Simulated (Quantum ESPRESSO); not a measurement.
# How uniaxial strain moves the moments of MnPt

Aim: follow moments and order energies of MnPt with uniaxial strain.

Method: PBE; plane waves with GBRV 1.5 PBE potentials, no spin-orbit coupling, in Quantum ESPRESSO 7.5.

Most raw output is cut from this account.

### 1. Starting point

It takes space group P4/mmm (No. 123, tetragonal). Conventional cell: a = 2.830 Å, b = 2.830 Å, c = 3.660 Å, α = 90.00°, β = 90.00°, γ = 90.00°. Nearest to Mn lie 8 Pt at 2.71 Å and 4 Mn at 2.83 Å. Nearest to Pt lie 8 Mn at 2.71 Å and 4 Pt at 2.83 Å. Farther neighbours are not listed.

The cell comes from the Crystallography Open Database.

### 2. Factor along z 0.94, ferro +

Lengths along Cartesian z scale by the factor. Atoms keep their fractional places. Seeded atoms are those given a starting moment.

ASE passes magmoms on as starting_magnetization. pw.x reads values of 1 or more as Bohr magnetons; where all are smaller, it reads them as fractions of the valence charge.

pw.py reads:

```python
from ase import Atoms
from ase.calculators.espresso import Espresso, EspressoProfile

atoms = Atoms(['Mn', 'Pt'],
    cell=[[2.83, 0.0, 0.0],
         [0.0, 2.83, 0.0],
         [0.0, 0.0, 3.4404]],
    scaled_positions=[[0.0, 0.0, 0.0],
         [0.5, 0.5, 0.5]],
    pbc=True,
    magmoms=[3.5, 0.0])
input_data = {
    'control': {'calculation': 'scf', 'prefix': 'pwscf', 'outdir': './tmp', 'disk_io': 'nowf', 'tprnfor': True, 'tstress': True},
    'system': {'ecutwfc': 40.0, 'ecutrho': 280.0, 'nbnd': 24, 'occupations': 'smearing', 'smearing': 'fd', 'degauss': 0.00734986, 'nspin': 2},
    'electrons': {'conv_thr': 4e-09, 'electron_maxstep': 150, 'mixing_beta': 0.3},
}
atoms.calc = Espresso(
    profile=EspressoProfile(command='mpirun -n 2 pw.x -nk 2', pseudo_dir='pseudo'),
    pseudopotentials={'Pt': 'pt_pbe_v1.4.uspp.F.UPF', 'Mn': 'mn_pbe_v1.5.uspp.F.UPF'},
    input_data=input_data,
    kpts=(10, 10, 10),
    koffset=(0, 0, 0))
energy = atoms.get_potential_energy(force_consistent=True)
print(f'free energy: {energy:.6f} eV')
print('site moments (muB):', atoms.get_magnetic_moments().round(3))
```

espresso.pwi reads:

```
&CONTROL
   calculation      = 'scf'
   tstress          = .true.
   tprnfor          = .true.
   outdir           = './tmp'
   prefix           = 'pwscf'
   disk_io          = 'nowf'
   pseudo_dir       = 'pseudo'
/
&SYSTEM
   nbnd             = 24
   ecutwfc          = 40.0
   ecutrho          = 280.0
   occupations      = 'smearing'
   degauss          = 0.00734986
   smearing         = 'fd'
   nspin            = 2
   starting_magnetization(1) = 3.5
   starting_magnetization(2) = 0.0
   ntyp             = 2
   nat              = 2
   ibrav            = 0
/
&ELECTRONS
   electron_maxstep = 150
   conv_thr         = 4e-09
   mixing_beta      = 0.3
/
&IONS
/
&CELL
/
&FCP
/
&RISM
/
ATOMIC_SPECIES
Mn  54.938044 mn_pbe_v1.5.uspp.F.UPF
Pt  195.084 pt_pbe_v1.4.uspp.F.UPF

K_POINTS automatic
10 10 10  0 0 0

CELL_PARAMETERS angstrom
2.83000000000000 0.00000000000000 0.00000000000000
0.00000000000000 2.83000000000000 0.00000000000000
0.00000000000000 0.00000000000000 3.44040000000000

ATOMIC_POSITIONS angstrom
Mn  0.0000000000 0.0000000000 0.0000000000  
Pt  1.4150000000 1.4150000000 1.7202000000
```

The run is started by

```bash
> OMP_NUM_THREADS=1 python3 pw.py > pw.log
```

Elapsed: 87 s, on 2 MPI ranks of Arm Neoverse N1, shared host; peak memory 0.31 GiB; 2.9 min of CPU time.

Spin moment in the atom's sphere by atom:

| atom | spin moment in the atom's sphere (μB) |
| --- | --- |
| Mn1 | 3.61 |
| Pt2 | 0.44 |

Read from the output:

* smearing term TS: 0.04245 eV
* pressure: 17.36 GPa
* magnetization: 4.156 μB
* absolute magnetization: 4.235 μB
* final state: ferromagnetic

### 3. Factor along z 0.94, antiferro q=(1/2,1/2,0) +-

The wavevector q is in fractions of the reciprocal vectors of the crystal's primitive cell, as the cells of these inputs are built from it; moments change sign between cells as cos(2π q·R).

pw.py reads:

```python
from ase import Atoms
from ase.calculators.espresso import Espresso, EspressoProfile

atoms = Atoms(['Mn', 'Mn', 'Pt', 'Pt'],
    cell=[[5.66, 0.0, 0.0],
         [2.83, 2.83, 0.0],
         [0.0, 0.0, 3.4404]],
    scaled_positions=[[0.0, 0.0, 0.0],
         [0.5, 0.0, 0.0],
         [0.0, 0.5, 0.5],
         [0.5, 0.5, 0.5]],
    pbc=True,
    magmoms=[3.5, -3.5, 0.0, 0.0])
input_data = {
    'control': {'calculation': 'scf', 'prefix': 'pwscf', 'outdir': './tmp', 'disk_io': 'nowf', 'tprnfor': True, 'tstress': True},
    'system': {'ecutwfc': 40.0, 'ecutrho': 280.0, 'nbnd': 41, 'occupations': 'smearing', 'smearing': 'fd', 'degauss': 0.00734986, 'nspin': 2},
    'electrons': {'conv_thr': 8e-09, 'electron_maxstep': 150, 'mixing_beta': 0.3},
}
atoms.calc = Espresso(
    profile=EspressoProfile(command='mpirun -n 2 pw.x -nk 2', pseudo_dir='pseudo'),
    pseudopotentials={'Pt': 'pt_pbe_v1.4.uspp.F.UPF', 'Mn': 'mn_pbe_v1.5.uspp.F.UPF'},
    input_data=input_data,
    kpts=(5, 10, 10),
    koffset=(0, 0, 0))
energy = atoms.get_potential_energy(force_consistent=True)
print(f'free energy: {energy:.6f} eV')
print('site moments (muB):', atoms.get_magnetic_moments().round(3))
```

The run is started by

```bash
> OMP_NUM_THREADS=1 python3 pw.py > pw.log
```

The job ended after 3.5 min (2 MPI ranks; peak memory 0.45 GiB).

Spin moment in the atom's sphere by atom:

| atom | spin moment in the atom's sphere (μB) |
| --- | --- |
| Mn1 | 3.60 |
| Mn2 | -3.60 |
| Pt3 | 0.00 |
| Pt4 | 0.00 |

Numbers from this step:

| Quantity | Value |
| --- | --- |
| smearing term TS | 0.02415 eV |
| pressure | 13.19 GPa |
| magnetization | 0 μB |
| absolute magnetization | 7.681 μB |
| final state | antiferromagnetic |

### 4. Factor along z 0.94, no spin polarisation

pw.py reads:

```python
from ase import Atoms
from ase.calculators.espresso import Espresso, EspressoProfile

atoms = Atoms(['Mn', 'Pt'],
    cell=[[2.83, 0.0, 0.0],
         [0.0, 2.83, 0.0],
         [0.0, 0.0, 3.4404]],
    scaled_positions=[[0.0, 0.0, 0.0],
         [0.5, 0.5, 0.5]],
    pbc=True)
input_data = {
    'control': {'calculation': 'scf', 'prefix': 'pwscf', 'outdir': './tmp', 'disk_io': 'nowf', 'tprnfor': True, 'tstress': True},
    'system': {'ecutwfc': 40.0, 'ecutrho': 280.0, 'nbnd': 23, 'occupations': 'smearing', 'smearing': 'fd', 'degauss': 0.00734986},
    'electrons': {'conv_thr': 4e-09, 'electron_maxstep': 150, 'mixing_beta': 0.3},
}
atoms.calc = Espresso(
    profile=EspressoProfile(command='mpirun -n 2 pw.x -nk 2', pseudo_dir='pseudo'),
    pseudopotentials={'Pt': 'pt_pbe_v1.4.uspp.F.UPF', 'Mn': 'mn_pbe_v1.5.uspp.F.UPF'},
    input_data=input_data,
    kpts=(10, 10, 10),
    koffset=(0, 0, 0))
energy = atoms.get_potential_energy(force_consistent=True)
print(f'free energy: {energy:.6f} eV')
```

The run is started by

```bash
> OMP_NUM_THREADS=1 python3 pw.py > pw.log
```

Run time: 36 s. Hardware: 2 MPI ranks; peak memory 0.26 GiB.

Numbers from this step:

* smearing term TS: 0.1601 eV
* pressure: -8.028 GPa
* final state: non-magnetic (no spin polarisation)

### 5. Factor along z 1.06, ferro +

Edit pw.py of step 4 so:

```diff
@@ -6,9 +6,10 @@
          [0.0, 2.83, 0.0],
-         [0.0, 0.0, 3.4404]],
+         [0.0, 0.0, 3.8796]],
     scaled_positions=[[0.0, 0.0, 0.0],
          [0.5, 0.5, 0.5]],
-    pbc=True)
+    pbc=True,
+    magmoms=[3.5, 0.0])
 input_data = {
     'control': {'calculation': 'scf', 'prefix': 'pwscf', 'outdir': './tmp', 'disk_io': 'nowf', 'tprnfor': True, 'tstress': True},
-    'system': {'ecutwfc': 40.0, 'ecutrho': 280.0, 'nbnd': 23, 'occupations': 'smearing', 'smearing': 'fd', 'degauss': 0.00734986},
+    'system': {'ecutwfc': 40.0, 'ecutrho': 280.0, 'nbnd': 24, 'occupations': 'smearing', 'smearing': 'fd', 'degauss': 0.00734986, 'nspin': 2},
     'electrons': {'conv_thr': 4e-09, 'electron_maxstep': 150, 'mixing_beta': 0.3},
@@ -23 +24,2 @@
 print(f'free energy: {energy:.6f} eV')
+print('site moments (muB):', atoms.get_magnetic_moments().round(3))
```

The run is started by

```bash
> OMP_NUM_THREADS=1 python3 pw.py > pw.log
```

The job ended after 84 s (2 MPI ranks; peak memory 0.32 GiB; 2.8 min of CPU time).

This step gave:

```yaml
smearing_term_ts: 0.04060 eV
pressure: -5.639 GPa
magnetization: 4.249 μB
absolute_magnetization: 4.359 μB
final_state: ferromagnetic
largest_moment: 3.866 μB
```

### 6. The series

The runs not shown differ from these in the moved quantity alone.

States, by row:

| c axis | ferro + | antiferro q=(1/2,1/2,0) +- | no spin polarisation |
| --- | --- | --- | --- |
| 0.94 | ferromagnetic | antiferromagnetic | non-magnetic |
| 0.97 | ferromagnetic | antiferromagnetic | non-magnetic |
| 1 | ferromagnetic | antiferromagnetic | non-magnetic |
| 1.03 | ferromagnetic | antiferromagnetic | non-magnetic |
| 1.06 | ferromagnetic | antiferromagnetic | non-magnetic |

Table of largest site moment by c axis:

| c axis (factor) | ferro + (μB) | antiferro q=(1/2,1/2,0) +- (μB) |
| --- | --- | --- |
| 0.9400 | 3.61 | 3.60 |
| 0.9700 | 3.68 | 3.66 |
| 1.0000 | 3.75 | 3.72 |
| 1.0300 | 3.81 | 3.77 |
| 1.0600 | 3.87 | 3.82 |

The energy less that of the parallel start by c axis; values in meV a seeded atom:

| c axis (factor) | antiferro q=(1/2,1/2,0) +- | no spin polarisation |
| --- | --- | --- |
| 0.9400 | -309 | 804 |
| 0.9700 | -319 | 865 |
| 1.0000 | -326 | 927 |
| 1.0300 | -329 | 989 |
| 1.0600 | -329 | 1054 |

The energy over the lowest by c axis; values in meV an atom:

| c axis (factor) | ferro + | antiferro q=(1/2,1/2,0) +- | no spin polarisation |
| --- | --- | --- | --- |
| 0.9400 | 216 | 61.0 | 617 |
| 0.9700 | 177 | 17.3 | 609 |
| 1.0000 | 163 | 0 | 626 |
| 1.0300 | 170 | 5.68 | 665 |
| 1.0600 | 195 | 30.8 | 722 |

### 7. Outcome

- moment, parallel start: 3.61 to 3.87 μB
- states met from these starts: antiferromagnetic and ferromagnetic

The moment of the parallel start goes from 3.61 μB at 0.94 to 3.87 μB at 1.06. The net moment of the cell goes from 4.16 to 4.25 μB. The radius of the spheres follows the nearest distance, so part of the change of the site moments is the spheres'. The largest moment of the start antiferro q=(1/2,1/2,0) +- lies between 3.60 and 3.82 μB. The start antiferro q=(1/2,1/2,0) +- lies under the parallel one at every finished point, by 309 to 329 meV a seeded atom. Energies are free energies at an electronic temperature of 1160 K, which lowers moments and differences where the moments are itinerant.

[Logs and program files are shortened in this print: banners, set-up blocks, solver, clock and traceback lines can be left out without a mark of their own.]

[Logs are printed without paths, hosts, clocks, repeated set-up lines and the standing remarks that a program may print on its own settings, such as how far it seeks lower states.]

[Hosts, paths, dates, database ids (printed as entryN), source tags and the programs' standing remarks are cut or masked in the printed files.]

[Where a cell is said to come from a database of computed structures, the database is the Materials Project.]
